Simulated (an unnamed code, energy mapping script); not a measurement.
## MnPt: exchange couplings from total energies

How strongly do the moments of MnPt couple under r²SCAN? The plan is to run several orders and fit a Heisenberg model.

Main program and level: unnamed code; r²SCAN; plane waves, collinear spin, no spin–orbit coupling.

In doubt: warnings of the run leave room for a lower electronic state (steps 2, 6), so energies may not be the lowest and differences between runs may mislead.

**1. The starting structure**

Symmetry: P4/mmm, No. 123, tetragonal system. The conventional cell has a = 2.830 Å, b = 2.830 Å, c = 3.660 Å, α = 90.00°, β = 90.00°, γ = 90.00°. Nearest to Mn lie 8 Pt at 2.71 Å and 4 Mn at 2.83 Å. Pt has 8 Mn at 2.71 Å and 4 Pt at 2.83 Å nearest. Farther neighbours are not listed.

The meta-GGA has less self-interaction than a GGA and tends to give larger moments than a GGA does.

**2. Order 1: parallel, cell A of 4 atoms**

Each cell gets its own parallel run on the same mesh, so that most of the mesh error cancels in the differences.

The input, input.yaml:

```yaml
crystal:
  lattice:
    - [-2.83, 0.0, 0.0]
    - [0.0, 2.83, 3.66]
    - [0.0, 2.83, -3.66]
  atoms:
    - { symbol: Mn, position: [0.0, 0.0, 0.0], spin: 3.5 }
    - { symbol: Mn, position: [0.0, 0.5, 0.5], spin: 3.5 }
    - { symbol: Pt, position: [0.5, 0.5, 0.0] }
    - { symbol: Pt, position: [0.5, 0.0, 0.5] }
magnetization:
  spin_polarized: true
kpoints:
  mp_grid: { grid: [14, 9, 9] }
hamiltonian:
  xc: r2scan
scf:
  occupations: { method: fermi_dirac, width: 0.1 }
output:
  eigenvalues: true
```

Run with:

```bash
> dft run input.yaml --threads 4 --pin off --max-ram 8192MiB --backend cpu --events-out ev --progress --plain --runs-dir out
```

Numbers of over 12 decimals in the logs are rounded to 6 here.

Output:

```text
Engine: dft, aarch64-unknown-linux-gnu
Pseudopotentials: kind: paw
Pseudopotential: Mn, paw, valence charge 15, recommended cutoff 500 eV (meta_gga), Mn.paw
Pseudopotential: Pt, paw, valence charge 18, recommended cutoff 500 eV (meta_gga), Pt.paw
Functional definition: r2SCAN
  parameter k0 = 0.174
  parameter k1 = 0.065
  parameter a1 = 4.9479
  exchange = r2scan_x(k0 = k0, k1 = k1, a1 = a1)
  correlation = r2scan_c
Crystal: 4 atoms, lattice volume = 58.625 Å³
Basis set: ecut = 500 eV, 1521 PW (Γ), exchange–correlation on 96×144×144 points (64 copies of the dense FFT grid, shifted against one another)
Bands: 44, of which v1, the nominal top of the filled ones, is band 33 counted from 1 (32 counted from 0)
Symmetry: 16 space group operations
Space group: P4/mmm (ITA 123), of the structure as read, at distance tolerance 3.9e-5 Å
Magnetic group: BNS 123.339 (UNI 999), of the structure as read, at distance tolerance 3.9e-5 Å
k-points: 200 of 1134
Non-local potential: Mn, projectors of the file, l = 0: 3, l = 1: 2, l = 2: 3, l = 3: 1
Non-local potential: Pt, projectors of the file, l = 0: 3, l = 1: 2, l = 2: 2, l = 3: 1
PAW form: soft (Blöchl's): semilocal exchange-correlation on the pseudo side does not see the compensation charge
PAW frozen core: Mn, regenerated for the run's functional (the file was generated under x = pbe(κ = 0.804, μ = 0.219515), c = pbe(β = 0.066725))
PAW frozen core: Pt, regenerated for the run's functional (the file was generated under x = pbe(κ = 0.804, μ = 0.219515), c = pbe(β = 0.066725))
PAW one-centre angular grid: Mn, 590 points (default); XC on 160 Gauss nodes
PAW one-centre angular grid: Pt, 590 points (default); XC on 160 Gauss nodes
Initial density: superposition of atomic densities (chi_scale 0.1, normalization cell)
Starting moments: Σ|m| = 7 μB on 2 of 4 sites
Initial wavefunctions: pseudopotential atomic-orbital guess
Functional: x = r2scan, c = r2scan; τ floored in thin density (d = 2e-4 eV/Å³)
SCF iter   1: F=—  HF=-32883.099673 eV  |F-HF|=—  |Δ(HF+E_count)|=         —  Δρ=6.09e-2 (↑4.66e-2 ↓6.09e-2)  dr2=5.02e0  dr2_τ=7.04e-2  dr2_m=6.72e-1  M=7.827 μB ∫|m|=7.937 μB  β_m=1.00  ethr=3.10e-3  ⟨swp⟩=5.5  Hψ=55617  notcnv=0  defer=120
Mixer restart at iter 1: flushing history
preconditioner: auto → Kerker (q_TF=auto, 2.783 Å⁻¹)  [metal: Δε(μ)=0.001 eV  Ē_g=8.184 eV  σ=0.100 eV  W_gap=0.00  n_scr=18 (ndim 8)  ℏωp=28.3 eV  f_vac=0.000  D(μ)=3.84/eV (n_scr^D=40)]
spin=Collinear: Kerker preconditioning applied to the charge; magnetization (m = ρ↑ − ρ↓) channel mixes plain (no charge-response kernel on spin).
SCF iter   2: F=—  HF=-32883.031161 eV  |F-HF|=—  |Δ(HF+E_count)|=   6.85e-2  Δρ=2.93e-2 (↑2.33e-2 ↓2.93e-2)  dr2=1.57e0  dr2_τ=2.21e-2  dr2_m=7.32e-2  M=8.193 μB ∫|m|=8.428 μB  β_m=1.00  ethr=3.10e-3  ⟨swp⟩=2.5  Hψ=31840  notcnv=0  defer=630  κ⁻¹=1.0e0(r=1)
SCF iter   3: F=—  HF=-32883.585547 eV  |F-HF|=—  |Δ(HF+E_count)|=   5.54e-1  Δρ=9.89e-3 (↑9.89e-3 ↓8.14e-3)  dr2=1.48e-1  dr2_τ=2.22e-3  dr2_m=2.59e-3  M=8.549 μB ∫|m|=8.904 μB  β_m=1.00  ethr=2.38e-3  ⟨swp⟩=2.2  Hψ=27954  notcnv=0  defer=630  κ⁻¹=5.6e-2(r=2)
SCF iter   4: F=—  HF=-32884.035422 eV  |F-HF|=—  |Δ(HF+E_count)|=         —  Δρ=1.11e-2 (↑1.11e-2 ↓5.06e-3)  dr2=4.50e-2  dr2_τ=1.09e-3  dr2_m=2.09e-2  M=8.810 μB ∫|m|=9.185 μB  β_m=1.00  ethr=2.25e-4  ⟨swp⟩=2.3  Hψ=35550  notcnv=0  defer=742
Mixer restart at iter 4: flushing history
SCF iter   5: F=—  HF=-32884.047488 eV  |F-HF|=—  |Δ(HF+E_count)|=   1.21e-2  Δρ=4.54e-3 (↑4.54e-3 ↓3.88e-3)  dr2=1.85e-2  dr2_τ=7.13e-4  dr2_m=3.93e-4  M=8.821 μB ∫|m|=9.192 μB  β_m=1.00  ethr=6.82e-5  ⟨swp⟩=1.5  Hψ=20260  notcnv=0  defer=759  κ⁻¹=1.0e0(r=1)
SCF iter   6: F=—  HF=-32884.102549 eV  |F-HF|=—  |Δ(HF+E_count)|=   5.51e-2  Δρ=2.65e-3 (↑2.65e-3 ↓2.48e-3)  dr2=6.74e-3  dr2_τ=2.48e-4  dr2_m=7.93e-5  M=8.828 μB ∫|m|=9.196 μB  β_m=1.00  ethr=2.80e-5  ⟨swp⟩=2.0  Hψ=25823  notcnv=0  defer=765  κ⁻¹=1.1e-1(r=2)
SCF iter   7: F=—  HF=-32884.132207 eV  |F-HF|=—  |Δ(HF+E_count)|=   2.97e-2  Δρ=1.36e-3 (↑1.35e-3 ↓1.36e-3)  dr2=3.19e-3  dr2_τ=5.23e-5  dr2_m=3.08e-5  M=8.835 μB ∫|m|=9.202 μB  β_m=1.00  ethr=1.02e-5  ⟨swp⟩=2.5  Hψ=31888  notcnv=0  defer=765  κ⁻¹=5.3e-3(r=3)
SCF iter   8: F=—  HF=-32884.140848 eV  |F-HF|=—  |Δ(HF+E_count)|=   8.64e-3  Δρ=5.13e-4 (↑4.02e-4 ↓5.13e-4)  dr2=7.78e-4  dr2_τ=6.58e-6  dr2_m=9.65e-6  M=8.841 μB ∫|m|=9.210 μB  β_m=1.00  ethr=4.84e-6  ⟨swp⟩=2.0  Hψ=30234  notcnv=0  defer=766  κ⁻¹=7.3e-4(r=4)
SCF iter   9: F=—  HF=-32884.140817 eV  |F-HF|=—  |Δ(HF+E_count)|=   3.07e-5  Δρ=3.43e-4 (↑3.41e-4 ↓3.43e-4)  dr2=2.45e-4  dr2_τ=3.46e-6  dr2_m=1.74e-6  M=8.843 μB ∫|m|=9.212 μB  β_m=1.00  ethr=1.18e-6  ⟨swp⟩=2.0  Hψ=24035  notcnv=0  defer=766  κ⁻¹=3.0e-4(r=5)
SCF iter  10: F=—  HF=-32884.141087 eV  |F-HF|=—  |Δ(HF+E_count)|=   2.69e-4  Δρ=2.00e-4 (↑2.00e-4 ↓1.95e-4)  dr2=5.71e-5  dr2_τ=1.05e-6  dr2_m=1.24e-6  M=8.843 μB ∫|m|=9.212 μB  β_m=1.00  ethr=3.71e-7  ⟨swp⟩=2.0  Hψ=28293  notcnv=0  defer=766  κ⁻¹=1.7e-4(r=6)
SCF iter  11: F=—  HF=-32884.141197 eV  |F-HF|=—  |Δ(HF+E_count)|=   1.10e-4  Δρ=9.34e-5 (↑6.81e-5 ↓9.34e-5)  dr2=1.26e-5  dr2_τ=1.91e-7  dr2_m=7.87e-7  M=8.843 μB ∫|m|=9.212 μB  β_m=1.00  ethr=8.65e-8  ⟨swp⟩=2.0  Hψ=30179  notcnv=0  defer=766  κ⁻¹=1.0e-4(r=7)
SCF iter  12: F=—  HF=-32884.141181 eV  |F-HF|=—  |Δ(HF+E_count)|=   1.56e-5  Δρ=5.35e-5 (↑4.34e-5 ↓5.35e-5)  dr2=3.79e-6  dr2_τ=6.98e-8  dr2_m=3.12e-7  M=8.843 μB ∫|m|=9.212 μB  β_m=1.00  ethr=1.91e-8  ⟨swp⟩=2.0  Hψ=27303  notcnv=0  defer=766  κ⁻¹=1.2e-5(r=8)
SCF iter  13: F=—  HF=-32884.141215 eV  |F-HF|=—  |Δ(HF+E_count)|=   3.37e-5  Δρ=2.87e-5 (↑2.87e-5 ↓2.03e-5)  dr2=7.18e-7  dr2_τ=1.41e-8  dr2_m=7.23e-8  M=8.842 μB ∫|m|=9.213 μB  β_m=1.00  ethr=5.75e-9  ⟨swp⟩=2.0  Hψ=30496  notcnv=0  defer=766  κ⁻¹=7.2e-6(r=8)
SCF iter  14: F=—  HF=-32884.141218 eV  |F-HF|=—  |Δ(HF+E_count)|=   2.60e-6  Δρ=2.10e-5 (↑1.92e-5 ↓2.10e-5)  dr2=5.41e-7  dr2_τ=1.18e-8  dr2_m=2.57e-8  M=8.842 μB ∫|m|=9.212 μB  β_m=1.00  ethr=1.09e-9  ⟨swp⟩=2.0  Hψ=30101  notcnv=0  defer=766  κ⁻¹=1.1e-5(r=8)
SCF iter  15: F=—  HF=-32884.141218 eV  |F-HF|=—  |Δ(HF+E_count)|=   6.55e-7  Δρ=7.42e-6 (↑7.10e-6 ↓7.42e-6)  dr2=9.90e-8  dr2_τ=1.56e-9  dr2_m=2.05e-9  M=8.842 μB ∫|m|=9.212 μB  β_m=1.00  ethr=8.20e-10  ⟨swp⟩=2.0  Hψ=30054  notcnv=0  defer=766  κ⁻¹=1.4e-5(r=8)
SCF iter  16: F=—  HF=-32884.141218 eV  |F-HF|=—  |Δ(HF+E_count)|=   1.26e-8  Δρ=4.53e-6 (↑4.17e-6 ↓4.53e-6)  dr2=2.27e-8  dr2_τ=6.57e-10  dr2_m=4.43e-10  M=8.842 μB ∫|m|=9.212 μB  β_m=1.00  ethr=1.50e-10  ⟨swp⟩=2.0  Hψ=24646  notcnv=0  defer=766  κ⁻¹=8.5e-6(r=8)
SCF iter  17: F=-32884.141218 eV  HF=-32884.141218 eV  |F-HF|=2.29e-8  |Δ(HF+E_count)|=   1.04e-7  Δρ=2.73e-6 (↑2.31e-6 ↓2.73e-6)  dr2=1.16e-8  dr2_τ=2.17e-10  dr2_m=3.51e-10  M=8.842 μB ∫|m|=9.212 μB  ethr=3.44e-11  ⟨swp⟩=6.4  Hψ=60592  notcnv=0
SCF 1 converged in 17 iterations: F = -32884.141218 eV  dr2 = 1.16e-8
  greatest PAW one-centre occupation: 1.004 electrons in one spin orbital (limit 2), on the Mn atom at site 1 (counted from 0), in its partial waves of l = 1
WARN: an SCF from antiferromagnetic starting moments (-4.08, 4.08, 0.00, 0.00 Bohr magnetons, atom by atom) was not made, by what the run has read of turns of its moments that order reads lower: the deck asks for what bars it, or types moments that do (magnetization.spin_polarized, in the input reference, names some of the keys), or the run goes by scf.lower_state_search: light, the default, which as a rule tries one only behind a close that has lost an order of both signs, or on which an open d or half-filled 4f shell of a PAW file has lost a moment that was set nearer to Hund's than to what is left; [rest of the remark cut]
this state was not tested for a lower state beside it, because the mixer in use, unlike msr1, does not test its closes by its own steps (another_mixer; see scf.mixing.algorithm and scf.lower_state_search)
SCF converged after 17 iterations
Magnetization: 8.8423 μB (37.4211 up, 28.5789 down)
Absolute magnetization: 9.2155 μB (∫|ρ↑−ρ↓|, with the PAW one-centre terms)
Spin contamination: 0.2845 ħ² per cell (⟨S²⟩ above its minimum at these occupations)
Per-site moments (μB) at R_I (Å): [(4.041773, 1.118579), (4.041773, 1.118579), (0.353583, 1.118579), (0.353583, 1.118579)]
Free energy (F): -32884.141218 eV
Harris-Foulkes:  -32884.141218 eV  (|F-HF|=2.29e-8)
Internal energy: -32884.094660 eV  (E = F + TS)
E sigma→0 (E₀):  -32884.117939 eV
Entropy (-TS):   -0.046558 eV (-11.640 meV/atom)
Fermi energy:    19.362471 eV
--- Per-component energies (eV) ---
  E_band       = -813.918736
  E_kinetic    = 1879.408534
  E_local      = -6702.930856  (includes V_loc(G=0)·N_el)
  E_nonlocal   = 904.260186
  E_hartree    = 2638.612264
  E_xc         = -719.080020
  E_vxc        = -998.082083  (∫ρ·V_xc dr)
  E_paw        = -21590.244503  (= ΣΔE_a)
  E_vpaw       = -1239.725931  (= ΣTr[D̂ρ^β])
  E_aug_tail   = 0.000291  (compensation charges beyond the density's cutoff)
  E_vtau       = 65.930021  (kinetic-family band-sum trace: ∫τ·v_τ [+ j·A + Jᵃ·Aᵃ] dr)
  E_ewald      = -9293.091481
  E_core_change = -1.029075  (= ΣΔE_core)
  E_smearing   = -0.046558  (= −TS)
  E_closure    = 0.000000  (closes the sum)
  Σ components = -32884.141218   (vs F -32884.141218, Δ=0.00e0)
--- Band table (eV; the first three rows and the last of 400) ---
  k-point 0 ↑: bands = [... 29 lower, 17.4532, 17.6696, 18.5514, 18.5683, 18.6482, 18.6535, 18.7687, 18.8505, ... 7 higher]
  k-point 1 ↑: bands = [... 29 lower, 17.3369, 17.4287, 18.1310, 18.2840, 18.5208, 18.5494, 18.5923, 18.7266, ... 7 higher]
  k-point 2 ↑: bands = [... 29 lower, 16.8286, 17.1635, 17.3662, 17.9121, 17.9588, 18.2048, 18.3139, 18.6860, ... 7 higher]
  k-point 199 ↓: bands = [... 29 lower, 20.6290, 20.7320, 20.9985, 21.2870, 22.5700, 22.7993, 23.0024, 23.0757, ... 7 higher]
```

The job ended after 57 s (4 threads of Arm Neoverse V1, shared host; peak memory 1.2 GiB).

In the SCF lines HF is the Harris–Foulkes energy and dr2 the Hartree energy of the density residual, in eV; the loop may stop once dr2 is under the threshold and the program's other checks hold. Hψ counts applications of the Hamiltonian.

Spin moment in the sphere by atom:

| atom | spin moment in the sphere (μB) |
| --- | --- |
| Mn1 | 4.04 |
| Mn2 | 4.04 |
| Pt3 | 0.35 |
| Pt4 | 0.35 |

The run ends ferromagnetic.

**3. Compensated +− start in cell A (4 atoms)**

This order reverses 2 of the 4 neighbours at 2.83 Å, 2 of the 2 neighbours at 3.66 Å and 4 of the 4 neighbours at 4.00 Å, counted for an average magnetic atom.

input.yaml: that of step 2 with these lines changed.

```diff
@@ -7,3 +7,3 @@
     - { symbol: Mn, position: [0.0, 0.0, 0.0], spin: 3.5 }
-    - { symbol: Mn, position: [0.0, 0.5, 0.5], spin: 3.5 }
+    - { symbol: Mn, position: [0.0, 0.5, 0.5], spin: -3.5 }
     - { symbol: Pt, position: [0.5, 0.5, 0.0] }
```

Output:

```text
[...]
Crystal: 4 atoms, lattice volume = 58.625 Å³
Basis set: ecut = 500 eV, 1521 PW (Γ), exchange–correlation on 96×144×144 points (64 copies of the dense FFT grid, shifted against one another)
Bands: 44, of which v1, the nominal top of the filled ones, is band 33 counted from 1 (32 counted from 0)
Symmetry: 8 space group operations
[...]
k-points: 200 of 1134
[...]
Starting moments: Σ|m| = 7 μB on 2 of 4 sites
Starting magnetic order: antiferromagnet; a translation exchanges its spin sublattices: spin-degenerate at every k-point
[...]
SCF iter   1: F=—  HF=-32883.396850 eV  |F-HF|=—  |Δ(HF+E_count)|=         —  Δρ=5.17e-2 (↑5.17e-2 ↓5.17e-2)  dr2=4.90e0  dr2_τ=6.15e-2  dr2_m=5.42e-1  M=0.000 μB ∫|m|=7.622 μB  β_m=0.30  ethr=3.10e-3  ⟨swp⟩=5.4  Hψ=28285  notcnv=0  defer=156
[...]
SCF iter  18: F=-32884.102675 eV  HF=-32884.102675 eV  |F-HF|=2.84e-10  |Δ(HF+E_count)|=   1.94e-9  Δρ=8.25e-7 (↑8.25e-7 ↓8.25e-7)  dr2=5.27e-10  dr2_τ=1.24e-11  dr2_m=1.15e-10  M=0.000 μB ∫|m|=8.630 μB  ethr=2.80e-12  ⟨swp⟩=7.3  Hψ=29510  notcnv=0
SCF 1 converged in 18 iterations: F = -32884.102675 eV  dr2 = 5.27e-10
[...]
SCF converged after 18 iterations
Magnetization: 0.0000 μB (33.0000 up, 33.0000 down)
Absolute magnetization: 8.6288 μB (∫|ρ↑−ρ↓|, with the PAW one-centre terms)
[...]
Per-site moments (μB) at R_I (Å): [(4.060140, 1.118579), (-4.060140, 1.118579), (-2.75491140644317e-16, 1.118579), (2.75491140644317e-16, 1.118579)]
Free energy (F): -32884.102675 eV
[...]
Internal energy: -32884.045660 eV  (E = F + TS)
E sigma→0 (E₀):  -32884.074168 eV
Entropy (-TS):   -0.057015 eV (-14.254 meV/atom)
Fermi energy:    19.590109 eV
[...]
--- Band table (eV; the first three rows and the last of 400) ---
  k-point 0 ↑: bands = [... 29 lower, 18.6684, 18.7671, 18.7891, 18.8932, 18.9832, 20.9708, 21.2617, 22.1312, ... 7 higher]
  k-point 1 ↑: bands = [... 29 lower, 18.2385, 18.3673, 18.6556, 18.7775, 19.3222, 20.9114, 21.3237, 22.1128, ... 7 higher]
  k-point 2 ↑: bands = [... 29 lower, 17.6989, 17.7200, 18.3295, 18.7695, 19.5681, 20.7500, 21.3811, 22.1241, ... 7 higher]
  k-point 199 ↓: bands = [... 29 lower, 18.7081, 18.9661, 19.2994, 19.7469, 20.4821, 20.6476, 21.6051, 21.7317, ... 7 higher]
```

Run time: 32 s. Hardware: 4 threads; peak memory 1.1 GiB; 2.1 min of CPU time.

Spin moment in the sphere by atom:

| atom | spin moment in the sphere (μB) |
| --- | --- |
| Mn1 | 4.06 |
| Mn2 | -4.06 |
| Pt3 | 0.00 |
| Pt4 | 0.00 |

The run ends antiferromagnetic, 21.89 meV a magnetic atom above the parallel order of its cell (energies taken at zero occupation width, not the printed F).

**4. Order 3: parallel, cell B of 4 atoms**

The parallel order again, as the reference for this cell.

This run holds the same structure in another cell (b 4.626 → 2.830 Å, c 4.626 → 7.320 Å, α 104.6 → 90.0°).

input.yaml, the sections that differ from step 3:

```yaml
crystal:
  lattice:
    - [2.83, 0.0, 0.0]
    - [0.0, 2.83, 0.0]
    - [0.0, 0.0, 7.32]
  atoms:
    - { symbol: Mn, position: [0.0, 0.0, 0.0], spin: 3.5 }
    - { symbol: Mn, position: [0.0, 0.0, 0.5], spin: 3.5 }
    - { symbol: Pt, position: [0.5, 0.5, 0.25] }
    - { symbol: Pt, position: [0.5, 0.5, 0.75] }
kpoints:
  mp_grid: { grid: [14, 14, 6] }
# magnetization, hamiltonian, scf, output: as in step 3
```

Output:

```text
[...]
Crystal: 4 atoms, lattice volume = 58.625 Å³
Basis set: ecut = 500 eV, 1523 PW (Γ), exchange–correlation on 96×96×216 points (64 copies of the dense FFT grid, shifted against one another)
Bands: 44, of which v1, the nominal top of the filled ones, is band 33 counted from 1 (32 counted from 0)
Symmetry: 32 space group operations
[...]
k-points: 144 of 1176
[...]
k-point 0 ↑: bands = [... 29 lower, 16.8323, 16.8448, 16.8984, 16.8984, 17.2204, 17.4508, 18.1931, 18.6493, ... 7 higher]
  k-point 1 ↑: bands = [... 29 lower, 16.8521, 17.1839, 17.2314, 17.2537, 17.2537, 17.4128, 18.2342, 18.6249, ... 7 higher]
  k-point 2 ↑: bands = [... 29 lower, 16.9460, 17.0963, 17.3028, 17.6880, 17.6880, 18.1445, 18.3342, 18.4924, ... 7 higher]
  k-point 143 ↓: bands = [... 29 lower, 20.1304, 20.5342, 20.5342, 22.7408, 22.7408, 23.4560, 23.4560, 24.9990, ... 7 higher]
[key lines of the parts left out:]
SCF converged after 17 iterations
Magnetization: 8.8573 μB (37.4287 up, 28.5713 down)
Free energy (F): -32884.145393 eV
Fermi energy:    19.373000 eV
```

The job ended after 41 s (4 threads; peak memory 1 GiB).

The run ends ferromagnetic. For each magnetic atom its energy differs from the parallel run of the first cell by -3.43 meV, an error that one common reference would have brought in.

**5. Order 4: compensated +−, cell B of 4 atoms**

This order reverses 0 of the 4 neighbours at 2.83 Å, 2 of the 2 neighbours at 3.66 Å and 0 of the 4 neighbours at 4.00 Å, counted for an average magnetic atom.

input.yaml: that of step 4 with these lines changed.

```diff
@@ -7,3 +7,3 @@
     - { symbol: Mn, position: [0.0, 0.0, 0.0], spin: 3.5 }
-    - { symbol: Mn, position: [0.0, 0.0, 0.5], spin: 3.5 }
+    - { symbol: Mn, position: [0.0, 0.0, 0.5], spin: -3.5 }
     - { symbol: Pt, position: [0.5, 0.5, 0.25] }
```

Output:

```text
[...]
Crystal: 4 atoms, lattice volume = 58.625 Å³
Basis set: ecut = 500 eV, 1523 PW (Γ), exchange–correlation on 96×96×216 points (64 copies of the dense FFT grid, shifted against one another)
Bands: 44, of which v1, the nominal top of the filled ones, is band 33 counted from 1 (32 counted from 0)
Symmetry: 16 space group operations
[...]
k-points: 144 of 1176
[...]
k-point 0 ↑: bands = [... 29 lower, 17.2591, 18.0475, 18.0475, 18.2838, 18.4536, 20.2986, 21.7805, 22.2923, ... 7 higher]
  k-point 1 ↑: bands = [... 29 lower, 17.4253, 18.0794, 18.0794, 18.2613, 18.4750, 20.2920, 21.5866, 22.2341, ... 7 higher]
  k-point 2 ↑: bands = [... 29 lower, 18.1408, 18.1408, 18.2260, 18.2492, 18.5081, 20.2786, 20.6942, 22.0668, ... 7 higher]
  k-point 143 ↓: bands = [... 29 lower, 19.5068, 19.5068, 19.7095, 19.7097, 20.4353, 22.7710, 23.4533, 23.5547, ... 7 higher]
[key lines of the parts left out:]
SCF converged after 17 iterations
Magnetization: 0.0000 μB (33.0000 up, 33.0000 down)
Free energy (F): -32884.256844 eV
Fermi energy:    19.463842 eV
```

The job ended after 24 s (4 threads; peak memory 0.97 GiB; 89 s of CPU time).

The run ends antiferromagnetic, 52.03 meV a magnetic atom below the parallel order of its cell (energies taken at zero occupation width, not the printed F).

**6. Order 5: parallel, cell C of 4 atoms**

The parallel order again, as the reference for this cell.

This run holds the same structure in another cell (a 2.830 → 3.660 Å, b 2.830 → 4.002 Å, c 7.320 → 4.002 Å).

input.yaml, the sections that differ from step 5:

```yaml
crystal:
  lattice:
    - [0.0, 0.0, -3.66]
    - [2.83, 2.83, 0.0]
    - [2.83, -2.83, 0.0]
  atoms:
    - { symbol: Mn, position: [0.0, 0.0, 0.0], spin: 3.5 }
    - { symbol: Mn, position: [0.0, 0.5, 0.5], spin: 3.5 }
    - { symbol: Pt, position: [0.5, 0.5, 0.0] }
    - { symbol: Pt, position: [0.5, 0.0, 0.5] }
kpoints:
  mp_grid: { grid: [11, 10, 10] }
# magnetization, hamiltonian, scf, output: as in step 5
```

Output:

```text
[...]
Crystal: 4 atoms, lattice volume = 58.625 Å³
Basis set: ecut = 500 eV, 1509 PW (Γ), exchange–correlation on 108×120×120 points (64 copies of the dense FFT grid, shifted against one another)
Bands: 44, of which v1, the nominal top of the filled ones, is band 33 counted from 1 (32 counted from 0)
Symmetry: 32 space group operations
[...]
k-points: 126 of 1100
[...]
k-point 0 ↑: bands = [... 29 lower, 17.8502, 18.5522, 18.6462, 18.8493, 18.8493, 18.9167, 18.9167, 19.3497, ... 7 higher]
  k-point 1 ↑: bands = [... 29 lower, 17.8018, 18.4641, 18.4862, 18.5322, 18.7999, 18.8414, 18.8485, 18.9138, ... 7 higher]
  k-point 2 ↑: bands = [... 29 lower, 17.6293, 17.7114, 18.2127, 18.2300, 18.2472, 18.4793, 18.7016, 18.8472, ... 7 higher]
  k-point 125 ↓: bands = [... 29 lower, 18.9342, 20.7288, 20.7288, 21.0079, 21.0079, 22.5912, 22.5912, 22.8127, ... 7 higher]
[key lines of the parts left out:]
SCF converged after 17 iterations
Magnetization: 8.8675 μB (37.4338 up, 28.5662 down)
Free energy (F): -32884.137873 eV
Fermi energy:    19.369938 eV
```

It took 37 s on 4 threads; peak memory 0.93 GiB.

The run ends ferromagnetic. For each magnetic atom its energy differs from the parallel run of the first cell by 2.83 meV, an error that one common reference would have brought in.

(Continued in part 2 of 2.)

[Logs and program files are shortened in this print: banners, set-up blocks, solver, clock and traceback lines can be left out without a mark of their own.]

[Logs are printed without paths, hosts, clocks, repeated set-up lines and the standing remarks that a program may print on its own settings, such as how far it seeks lower states.]

[Hosts, paths, dates, database ids (printed as entryN), source tags and the programs' standing remarks are cut or masked in the printed files.]

[Where a cell is said to come from a database of computed structures, the database is the Materials Project.]
